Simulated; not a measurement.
**MnS (Fm-3m): from the cell to its phonons**

How does MnS (Fm-3m) vibrate, and is this structure a minimum?

Main program and level: unnamed code; DFT PBEsol, scalar-relativistic, plane waves, PAW; PAW set soft_1.

The database entry behind the starting cell differs from later determinations by our own check (an axis about 0.2 % short against later determinations), so it need not match the best structure at ambient conditions.

**1. Starting point**

The structure is cubic, space group Fm-3m (No. 225). Conventional cell: a = 5.209 Å, b = 5.209 Å, c = 5.209 Å, α = 90.00°, β = 90.00°, γ = 90.00°. Nearest to Mn lie 6 S at 2.60 Å. Nearest to S lie 6 Mn at 2.60 Å. Farther neighbours and most contacts between anions are not listed.

Coordinates:

```cif
data_structure
_symmetry_space_group_name_H-M 'P 1'
_symmetry_Int_Tables_number 1
_cell_length_a 3.6833
_cell_length_b 3.6833
_cell_length_c 3.6833
_cell_angle_alpha 60.000
_cell_angle_beta 60.000
_cell_angle_gamma 60.000
_cell_volume 35.33
loop_
_atom_site_label
_atom_site_type_symbol
_atom_site_fract_x
_atom_site_fract_y
_atom_site_fract_z
_atom_site_occupancy
Mn1 Mn 0.00000 0.00000 0.00000 1
S2 S 0.50000 0.50000 0.50000 1
```

**2. A magnetic order at the starting cell, 2 atoms**

Phonons depend on the magnetic state, so simple orders are compared first, at the starting cell. This run starts ferromagnetic.

input.yaml

```yaml
crystal:
  lattice:
    - [0.0, 2.6045, 2.6045]
    - [2.6045, 0.0, 2.6045]
    - [2.6045, 2.6045, 0.0]
  atoms:
    - { symbol: Mn, position: [0.0, 0.0, 0.0], spin: 4.0 }
    - { symbol: S, position: [0.5, 0.5, 0.5] }
kpoints:
  mp_grid: { grid: [10, 10, 10] }
hamiltonian:
  xc: pbesol
  pseudopotentials: { kind: paw, paw: { folder: soft_1 }, xc_functional: pbe }
scf:
  occupations: { method: gaussian, width: 0.05 }
  max_iter: 100
output:
  forces: true
  stress: true
  eigenvalues: true
  populations: true
magnetization:
  spin_polarized: true
```

Started as:

```sh
dft run input.yaml --threads 4 --pin off --max-ram 10240MiB --backend cpu --events-out ev --progress --plain --runs-dir out
```

Numbers of over 12 decimals in the logs are rounded to 6 here.

Output:

```text
Engine: dft, aarch64-unknown-linux-gnu
Pseudopotentials: kind: paw
Pseudopotential: Mn, paw, valence charge 15, recommended cutoff 420 eV (normal), soft_1/Mn.paw
Pseudopotential: S, paw, valence charge 6, recommended cutoff 420 eV (normal), soft_1/S.paw
Functional definition: PBEsol
  exchange = pbesol_x
  correlation = pbesol_c
[...]
k-point 2 ↑: bands = [... 7 lower, 6.0851, 6.9880, 6.9880, 7.5516, 9.2880, 9.2880, 13.4223, 16.9523, ... 2 higher]
  k-point 46 ↓: bands = [... 7 lower, 6.0995, 10.7936, 11.3335, 11.4029, 11.6779, 11.6816, 15.1529, 17.5335, ... 2 higher]
--- Löwdin populations: 2 sites ---
  site symbol       q [e]    m [muB]
     0     Mn     14.0034     4.4582
     1      S      6.8321     0.2207
  spilling = 0.007836 (of n_electrons = 21.000000)
[key lines of the parts left out:]
SCF converged after 11 iterations
Magnetization: 4.7197 μB (12.8598 up, 8.1402 down)
Free energy (F): -4754.402411 eV
Fermi energy:    10.130654 eV
P = ⅓ Tr σ = -6.8749 GPa (-68.749 kbar)
```

It took 1.7 s on 4 threads of Arm Neoverse V1, shared host; peak memory 0.32 GiB; 5.7 s of CPU time.

This step gave:

| Property | Result |
| --- | --- |
| magnetization | 4.720 μB |
| absolute magnetization | 4.720 μB |
| site moments | 4.201, 0.1518 μB |
| pressure | -6.875 GPa |
| volume per atom | 17.67 Å³ |
| gap on the k-mesh | 0 eV |

The cell carries a net spin moment of 4.72 μB and an absolute one of 4.72 μB.

**3. A magnetic order at the starting cell, 4 atoms**

Phonons depend on the magnetic state, so simple orders are compared first, at the starting cell. This run starts antiferromagnetic, q = (0.5, 0.5, 0.5).

System of this step: MnS (Fm-3m). The structure is cubic, space group Fm-3m (No. 225). The conventional cell has a = 5.209 Å, b = 5.209 Å, c = 5.209 Å, α = 90.00°, β = 90.00°, γ = 90.00°. Nearest to Mn lie 6 S at 2.60 Å. S has 6 Mn at 2.60 Å nearest. Farther neighbours and most contacts between anions are not listed.

input.yaml, the sections that differ from step 2:

```yaml
crystal:
  lattice:
    - [2.6045, 0.0, -2.6045]
    - [2.6045, -2.6045, 0.0]
    - [-2.6045, -2.6045, -5.209]
  atoms:
    - { symbol: Mn, position: [0.0, 0.5, 0.5], spin: -4.0 }
    - { symbol: Mn, position: [0.0, 0.0, 0.0], spin: 4.0 }
    - { symbol: S, position: [0.5, 0.25, 0.75] }
    - { symbol: S, position: [0.5, 0.75, 0.25] }
# kpoints, hamiltonian, scf, output, magnetization: as in step 2
```

Output:

```text
[...]
Crystal: 4 atoms, lattice volume = 70.670 Å³
Basis set: ecut = 420 eV, 1401 PW (Γ), exchange–correlation on 50×50×90 points (8 copies of the dense FFT grid, shifted against one another)
Bands: 30, of which v1, the nominal top of the filled ones, is band 21 counted from 1 (20 counted from 0)
Symmetry: 12 space group operations
[...]
k-point 115 ↓: bands = [... 17 lower, 7.6365, 7.6491, 8.8136, 9.0606, 11.1549, 11.2181, 11.5835, 11.7852, ... 5 higher]
--- Löwdin populations: 4 sites ---
  site symbol       q [e]    m [muB]
     0     Mn     14.0120    -4.3991
     1     Mn     14.0120     4.3991
     2      S      6.8402     0.0000
     3      S      6.8402     0.0000
  spilling = 0.007037 (of n_electrons = 42.000000)
[key lines of the parts left out:]
SCF converged after 10 iterations
Magnetization: 0.0000 μB (21.0000 up, 21.0000 down)
Free energy (F): -9509.048654 eV
Fermi energy:    10.152480 eV
P = ⅓ Tr σ = -7.2360 GPa (-72.360 kbar)
```

It took 9.9 s on 4 threads; peak memory 0.64 GiB; 38 s of CPU time.

At this level the gap is 0.76 eV on the k-mesh of the self-consistent run, which can miss the band edges. The cell carries a net spin moment of 0.00 μB and an absolute one of 8.87 μB, so the moments cancel.

**4. A magnetic order at the starting cell, 4 atoms (run 2)**

Phonons depend on the magnetic state, so simple orders are compared first, at the starting cell. This run starts antiferromagnetic, q = (0.5, 0.5, 0).

input.yaml, the sections that differ from step 3:

```yaml
crystal:
  lattice:
    - [2.6045, -2.6045, 0.0]
    - [-2.6045, -2.6045, 0.0]
    - [0.0, 0.0, -5.209]
  atoms:
    - { symbol: Mn, position: [0.5, 0.5, 0.5], spin: -4.0 }
    - { symbol: Mn, position: [0.0, 0.0, 0.0], spin: 4.0 }
    - { symbol: S, position: [0.5, 0.5, 0.0] }
    - { symbol: S, position: [0.0, 0.0, 0.5] }
kpoints:
  mp_grid: { grid: [8, 8, 6] }
# hamiltonian, scf, output, magnetization: as in step 3
```

Output:

```text
[...]
Crystal: 4 atoms, lattice volume = 70.670 Å³
Basis set: ecut = 420 eV, 1393 PW (Γ), exchange–correlation on 50×50×72 points (8 copies of the dense FFT grid, shifted against one another)
Bands: 30, of which v1, the nominal top of the filled ones, is band 21 counted from 1 (20 counted from 0)
Symmetry: 16 space group operations
[...]
k-point 59 ↓: bands = [... 17 lower, 7.5697, 7.5697, 7.7999, 8.1221, 11.1181, 11.1181, 11.2988, 11.6557, ... 5 higher]
--- Löwdin populations: 4 sites ---
  site symbol       q [e]    m [muB]
     0     Mn     14.0061    -4.4325
     1     Mn     14.0061     4.4325
     2      S      6.8344     0.0816
     3      S      6.8344    -0.0816
  spilling = 0.007595 (of n_electrons = 42.000000)
[key lines of the parts left out:]
SCF converged after 10 iterations
Magnetization: -0.0000 μB (21.0000 up, 21.0000 down)
Free energy (F): -9508.864363 eV
Fermi energy:    10.332912 eV
P = ⅓ Tr σ = -7.2571 GPa (-72.571 kbar)
```

Run time: 5.3 s. Hardware: 4 threads; peak memory 0.51 GiB.

The cell carries a net spin moment of 0.00 μB and an absolute one of 9.09 μB, so the moments cancel.

**5. The orders compared**

An antiferromagnetic start is carried into the relaxation if it ends more than 3 meV per atom below the ferromagnetic start.

Numbers from this step:

```yaml
start_carried_on: antiferromagnetic, q = (0.5, 0.5, 0.5)
```

Orders, by row:

| starting order | atoms | energy from the first start (meV/atom) | largest moment (μB) | gap on mesh (eV) | net moment of the cell (μB) | order kept |
| --- | --- | --- | --- | --- | --- | --- |
| ferromagnetic | 2 | 0 | 4.2 | 0 | 4.72 | yes |
| antiferromagnetic, q = (0.5, 0.5, 0.5) | 4 | -61.2 | 4.14 | 0.76 | 0 | yes |
| antiferromagnetic, q = (0.5, 0.5, 0) | 4 | -15 | 4.17 | 0 | 0 | yes |

The start carried on is the antiferromagnetic, q = (0.5, 0.5, 0.5) one.

**6. Relaxation, k-mesh 10×10×10**

Harmonic phonons are second derivatives at a point where the forces vanish, and they are wanted at zero stress, so atoms and cell are relaxed first.

input.yaml, the sections that differ from step 4:

```yaml
crystal:
  lattice:
    - [2.6045, 0.0, -2.6045]
    - [2.6045, -2.6045, 0.0]
    - [-2.6045, -2.6045, -5.209]
  atoms:
    - { symbol: Mn, position: [0.0, 0.5, 0.5], spin: -4.56 }
    - { symbol: Mn, position: [0.0, 0.0, 0.0], spin: 4.56 }
    - { symbol: S, position: [0.5, 0.25, 0.75] }
    - { symbol: S, position: [0.5, 0.75, 0.25] }
kpoints:
  mp_grid: { grid: [10, 10, 10] }
scf:
  occupations: { method: gaussian, width: 0.02 }
relax:
  adjacent_minimum: "off"
  f_tol: 0.005
  max_steps: 80
  cell: { stress_tol: 0.05 }
# hamiltonian, output, magnetization: as in step 4
```

Output:

```text
[...]
Crystal: 4 atoms, lattice volume = 70.670 Å³
Basis set: ecut = 420 eV, 1401 PW (Γ), exchange–correlation on 50×50×90 points (8 copies of the dense FFT grid, shifted against one another)
Bands: 31, of which v1, the nominal top of the filled ones, is band 21 counted from 1 (20 counted from 0)
Symmetry: 12 space group operations
[...]
k-points: 116 of 1000
[...]
Starting moments: Σ|m| = 9.12 μB on 2 of 4 sites
[...]
SCF iter   1: F=—  HF=-9508.679449 eV  |F-HF|=—  |Δ(HF+E_count)|=         —  Δρ=4.47e-2 (↑4.47e-2 ↓4.47e-2)  dr2=4.11e0  dr2_m=1.68e-1  M=0.000 μB ∫|m|=8.877 μB  β_m=0.30  ethr=3.10e-3  ⟨swp⟩=6.0  Hψ=31108  notcnv=0
[...]
SCF iter  12: F=-9509.048654 eV  HF=-9509.048654 eV  |F-HF|=1.82e-10  |Δ(HF+E_count)|=   4.71e-9  Δρ=3.70e-7 (↑3.11e-7 ↓3.70e-7)  dr2=2.78e-10  dr2_m=7.35e-12  M=0.000 μB ∫|m|=8.867 μB  ethr=9.92e-12  ⟨swp⟩=7.9  Hψ=34054  notcnv=0
SCF 1 converged in 12 iterations: F = -9509.048654 eV  dr2 = 2.78e-10
[...]
relax step   1: F+E_penalty+E_count = -9509.04865375 eV  Δ(F+E_penalty+E_count) = +0.000e0 eV  max|allowed force component| = 1.275e-6 eV/Å  Δτ_max = 0.0000 Å  P = -7.236 GPa  Ω = 70.670 Å³  (12 SCF iters, dr2 threshold 1.00e-7 eV, accepted)
Crystal: 4 atoms, lattice volume = 64.904 Å³
Basis set: ecut = 420 eV, 1249 PW (Γ), exchange–correlation on 50×50×90 points (8 copies of the dense FFT grid, shifted against one another)
[...]
Starting moments: Σ|m| = 9.12 μB on 2 of 4 sites; this step starts from the density that it was given
[...]
iter 1 solved again at ethr=5.63e-5 eV; its pass at ethr=3.10e-3 eV (dr2=2.37e-2 eV) is discarded
[...]
SCF iter   8: F=-9509.217151 eV  HF=-9509.217151 eV  |F-HF|=2.53e-7  |Δ(HF+E_count)|=   4.45e-8  Δρ=1.10e-5 (↑9.27e-6 ↓1.10e-5)  dr2=2.61e-7  dr2_m=2.75e-9  M=0.000 μB ∫|m|=8.604 μB  ethr=7.12e-10  ⟨swp⟩=2.7  Hψ=24837  notcnv=0
SCF 2 converged in 8 iterations: F = -9509.217151 eV  dr2 = 2.61e-7
[...]
relax step   2: F+E_penalty+E_count = -9509.21715079 eV  Δ(F+E_penalty+E_count) = -1.685e-1 eV  max|allowed force component| = 3.890e-5 eV/Å  Δτ_max = 0.0000 Å  P = -1.496 GPa  Ω = 64.904 Å³  energy of the carried Pulay correction = +3.187e-3 eV  (8 SCF iters, dr2 threshold 4.00e-7 eV, accepted)
Crystal: 4 atoms, lattice volume = 63.555 Å³
Basis set: ecut = 420 eV, 1225 PW (Γ), exchange–correlation on 50×50×90 points (8 copies of the dense FFT grid, shifted against one another)
[...]
SCF iter   8: F=-9509.223430 eV  HF=-9509.223430 eV  |F-HF|=3.14e-8  |Δ(HF+E_count)|=   7.60e-8  Δρ=3.61e-6 (↑3.41e-6 ↓3.61e-6)  dr2=3.04e-8  dr2_m=5.50e-10  M=0.000 μB ∫|m|=8.528 μB  ethr=6.81e-10  ⟨swp⟩=2.8  Hψ=23554  notcnv=0
SCF 3 converged in 8 iterations: F = -9509.223430 eV  dr2 = 3.04e-8
[...]
relax step   3: F+E_penalty+E_count = -9509.22342955 eV  Δ(F+E_penalty+E_count) = -6.279e-3 eV  max|allowed force component| = 7.901e-5 eV/Å  Δτ_max = 0.0000 Å  P = +0.219 GPa  Ω = 63.555 Å³  energy of the carried Pulay correction = +3.973e-3 eV  (8 SCF iters, dr2 threshold 4.00e-7 eV, accepted)
[...]
relax step   4: F+E_penalty+E_count = -9509.22344551 eV  Δ(F+E_penalty+E_count) = -1.596e-5 eV  max|allowed force component| = 1.027e-5 eV/Å  Δτ_max = 0.0000 Å  P = +0.001 GPa  Ω = 63.720 Å³  energy of the carried Pulay correction = +3.876e-3 eV  (6 SCF iters, dr2 threshold 1.20e-7 eV, accepted)
Basis set: ecut = 420 eV, 1225 PW (Γ), exchange–correlation on 48×48×90 points (8 copies of the dense FFT grid, shifted against one another)
[...]
SCF iter   9: F=-9509.219198 eV  HF=-9509.219198 eV  |F-HF|=1.64e-11  |Δ(HF+E_count)|=  2.55e-11  Δρ=8.68e-8 (↑8.55e-8 ↓8.68e-8)  dr2=1.62e-11  dr2_m=3.82e-13  M=0.000 μB ∫|m|=8.537 μB  ethr=1.00e-12  ⟨swp⟩=3.5  Hψ=23145  notcnv=0
SCF 5 converged in 9 iterations: F = -9509.219198 eV  dr2 = 1.62e-11
relax step   5: F+E_penalty+E_count = -9509.21919837 eV  Δ(F+E_penalty+E_count) = +4.247e-3 eV  max|allowed force component| = 1.275e-5 eV/Å  Δτ_max = 0.0000 Å  P = +0.016 GPa  Ω = 63.720 Å³  stress off target by 1.92e-2 GPa  SCF on the basis re-selected at this cell (its energy is not comparable with the rows above)  (9 SCF iters)
basis re-selected at this cell: Δ(F+E_penalty+E_count) = +4.247e-3 eV, ΔP = +0.015 GPa vs the last step (what re-selecting the basis moved, of the pressure what is left beyond the Pulay correction that the steps carried, after the strain that the cell walked since its last selection, with what the two solves' SCF thresholds leave and, on support functions, any second-order correction that the steps lacked; it is no measure of the basis error at this ecutwfc). The dense FFT grid was sized anew with the basis: this SCF ran on 24×24×45 points, the steps before it on 25×25×45, so part of this shift can come from that change (see relax.cell in the input reference). [rest of the remark cut]
SCF converged after 9 iterations
Magnetization: 0.0000 μB (21.0000 up, 21.0000 down)
Absolute magnetization: 8.5423 μB (∫|ρ↑−ρ↓|, with the PAW one-centre terms)
[...]
Per-site moments (μB) at R_I (Å): [(-3.954991, 1.037950), (3.954988, 1.037949), (2.8818084194241797e-7, 1.037949), (2.881808417600574e-7, 1.037949)]
Free energy (F): -9509.219198 eV
[...]
Internal energy: -9509.219198 eV  (E = F + TS)
E sigma→0 (E₀):  -9509.219198 eV
Fermi energy:    11.734794 eV
[...]
--- Forces (eV/Å), atoms counted from 1 ---
  atom   1  Mn     0.00000000     0.00000000     0.00000000
  atom   2  Mn     0.00000000     0.00000000    -0.00000000
  atom   3  S      0.00001275     0.00001275     0.00001275
  atom   4  S     -0.00001275    -0.00001275    -0.00001275
  max |Σ_I F_I| component: 1.69e-21 eV/Å
--- Stress (GPa, compression-positive) ---
        0.015984      -0.003173      -0.003173
       -0.003173       0.015984      -0.003173
       -0.003173      -0.003173       0.015984
  P = ⅓ Tr σ = 0.0160 GPa (0.160 kbar)
--- Band table (eV; the first three rows and the last of 232) ---
  k-point 0 ↑: bands = [... 17 lower, 9.8990, 10.0115, 10.0591, 10.0591, 12.4549, 12.4549, 12.6339, 14.3917, ... 6 higher]
  k-point 1 ↑: bands = [... 17 lower, 9.5639, 9.8622, 10.4080, 10.4080, 12.4445, 12.4445, 12.6158, 14.3246, ... 6 higher]
  k-point 2 ↑: bands = [... 17 lower, 9.1951, 9.5806, 10.8159, 10.8159, 12.4169, 12.4169, 12.5581, 14.1537, ... 6 higher]
  k-point 115 ↓: bands = [... 17 lower, 9.2800, 9.3134, 10.5713, 10.8519, 12.6767, 12.6834, 13.1230, 13.3968, ... 6 higher]
--- Relaxed structure (4 steps of the walk, 4 accepted, 1 SCFs on fresh bases) ---
  F+E_penalty+E_count = -9509.21919837 eV   max|allowed force component| = 1.275e-5 eV/Å   (the final SCF, on the basis selected at the relaxed cell)
  cell:  # Å, volume = 63.7203 Å³
    - [2.525969, -8.673617379884035e-18, -2.525969]
    - [2.525969, -2.525969, 0.0]
    - [-2.486908, -2.486908, -5.012877]
  atoms:
    - { symbol: Mn, position: [1.1102230246251565e-16, 0.500000, 0.500000] }
    - { symbol: Mn, position: [0, 0, 0] }
    - { symbol: S, position: [0.500000, 0.250000, 0.750000] }
    - { symbol: S, position: [0.500000, 0.750000, 0.250000] }
--- Löwdin populations: 4 sites ---
  site symbol       q [e]    m [muB]
     0     Mn     14.0695    -4.2365
     1     Mn     14.0695     4.2365
     2      S      6.7707     0.0000
     3      S      6.7707     0.0000
  spilling = 0.007611 (of n_electrons = 42.000000)
```

Wall time 42 s (4 threads); peak memory 0.67 GiB.

The steps of the relaxation:

| step | energy less that of the first step (eV) | largest force component (eV/Å) | pressure (GPa) | volume (Å³) |
| --- | --- | --- | --- | --- |
| 1 | 0.0000 | 0.0000 | -7.24 | 70.67 |
| 2 | -0.1685 | 0.0000 | -1.50 | 64.90 |
| 3 | -0.1748 | 0.0001 | 0.22 | 63.56 |
| 4 | -0.1748 | 0.0000 | 0.00 | 63.72 |
| 5* | -0.1705 | 0.0000 | 0.02 | 63.72 |

Relaxation steps marked * repeat the geometry before them on a plane-wave basis chosen anew for their cell, so energy and pressure can jump there.

Forces are held to the 12 operations that the run works with; a distortion that breaks them can't arise in this run.

| cell as run | before | after | change |
| --- | --- | --- | --- |
| a (Å) | 3.683 | 3.572 | -3.0 % |
| b (Å) | 3.683 | 3.572 | -3.0 % |
| c (Å) | 6.380 | 6.124 | -4.0 % |
| β (°) | 73.22 | 73.04 | -0.2 % |
| volume (Å³/atom) | 17.67 | 15.93 | -9.8 % |

The relaxed structure:

```cif
data_structure
_symmetry_space_group_name_H-M 'P 1'
_symmetry_Int_Tables_number 1
_cell_length_a 3.5723
_cell_length_b 3.5723
_cell_length_c 6.1236
_cell_angle_alpha 90.000
_cell_angle_beta 73.041
_cell_angle_gamma 60.000
_cell_volume 63.72
loop_
_atom_site_label
_atom_site_type_symbol
_atom_site_fract_x
_atom_site_fract_y
_atom_site_fract_z
_atom_site_occupancy
Mn1 Mn 0.00000 0.50000 0.50000 1
Mn2 Mn 0.00000 0.00000 0.00000 1
S3 S 0.50000 0.25000 0.75000 1
S4 S 0.50000 0.75000 0.25000 1
```

This step gave:

```yaml
absolute_magnetization: 8.542 μB
site_moments: -3.955, 3.955, 2.88e-7, 2.88e-7 μB
pressure: 0.01598 GPa
gap_on_the_k_mesh: 0.3414 eV
volume_per_atom: 15.93 Å³
gap_by_spin: 0.3414, 0.3414 eV
direct_gap_on_mesh: 0.7688 eV
```

In this step the volume went from 17.67 to 15.93 Å³/atom.

**7. Bringing the structure to rest, k-mesh 12×12×12**

The relaxation is repeated from its end, on the mesh and smearing that suit the cell and gap now reached.

input.yaml, the sections that differ from step 6:

```yaml
crystal:
  lattice:
    - [2.525969116, 0.0, -2.525969116]
    - [2.525969116, -2.525969116, 0.0]
    - [-2.4869080915, -2.4869080915, -5.0128772075]
  atoms:
    - { symbol: Mn, position: [0.0, 0.5, 0.5], spin: -4.35 }
    - { symbol: Mn, position: [0.0, 0.0, 0.0], spin: 4.35 }
    - { symbol: S, position: [0.4999997441, 0.2500001279, 0.7500003838] }
    - { symbol: S, position: [0.5000002559, 0.7499998721, 0.2499996162] }
kpoints:
  mp_grid: { grid: [12, 12, 12] }
output:
  forces: true
  stress: true
  eigenvalues: true
  populations: true
  write_density: true
  write_potential: true
  elf: true
  volumetric_format: npy
# hamiltonian, scf, magnetization, relax: as in step 6
```

Output:

```text
[...]
Crystal: 4 atoms, lattice volume = 63.720 Å³
Basis set: ecut = 420 eV, 1225 PW (Γ), exchange–correlation on 48×48×90 points (8 copies of the dense FFT grid, shifted against one another)
Bands: 31, of which v1, the nominal top of the filled ones, is band 21 counted from 1 (20 counted from 0)
Symmetry: 12 space group operations
[...]
- { symbol: Mn, position: [0.0, 0.0, -0.0] }
    - { symbol: S, position: [0.500000, 0.250000, 0.750000] }
    - { symbol: S, position: [0.500000, 0.750000, 0.2499996162] }
--- Löwdin populations: 4 sites ---
  site symbol       q [e]    m [muB]
     0     Mn     14.0696    -4.2363
     1     Mn     14.0696     4.2363
     2      S      6.7706     0.0000
     3      S      6.7706     0.0000
  spilling = 0.007611 (of n_electrons = 42.000000)
[key lines of the parts left out:]
SCF converged after 4 iterations
Magnetization: 0.0000 μB (21.0000 up, 21.0000 down)
Free energy (F): -9509.219467 eV
Fermi energy:    11.734761 eV
P = ⅓ Tr σ = 0.0111 GPa (0.111 kbar)
```

Elapsed: 27 s, on 4 threads; peak memory 0.82 GiB.

Little changed from the start: no atom moved by 0.005 Å and no cell edge by 0.1 %.

Numbers from this step:

| Item | Value |
| --- | --- |
| site moments | -3.955, 3.955, 2.25e-7, 2.25e-7 μB |
| pressure | 0.01113 GPa |
| direct gap on mesh | 0.7689 eV |

In this step the volume went from 15.93 to 15.93 Å³/atom.

(Part 1 of 2 ends here.)

[Logs are printed without paths, hosts, clocks, repeated set-up lines and the standing remarks that a program may print on its own settings, such as how far it seeks lower states.]

[Hosts, paths, dates, database ids (printed as entryN), source tags and the programs' standing remarks are cut or masked in the printed files.]
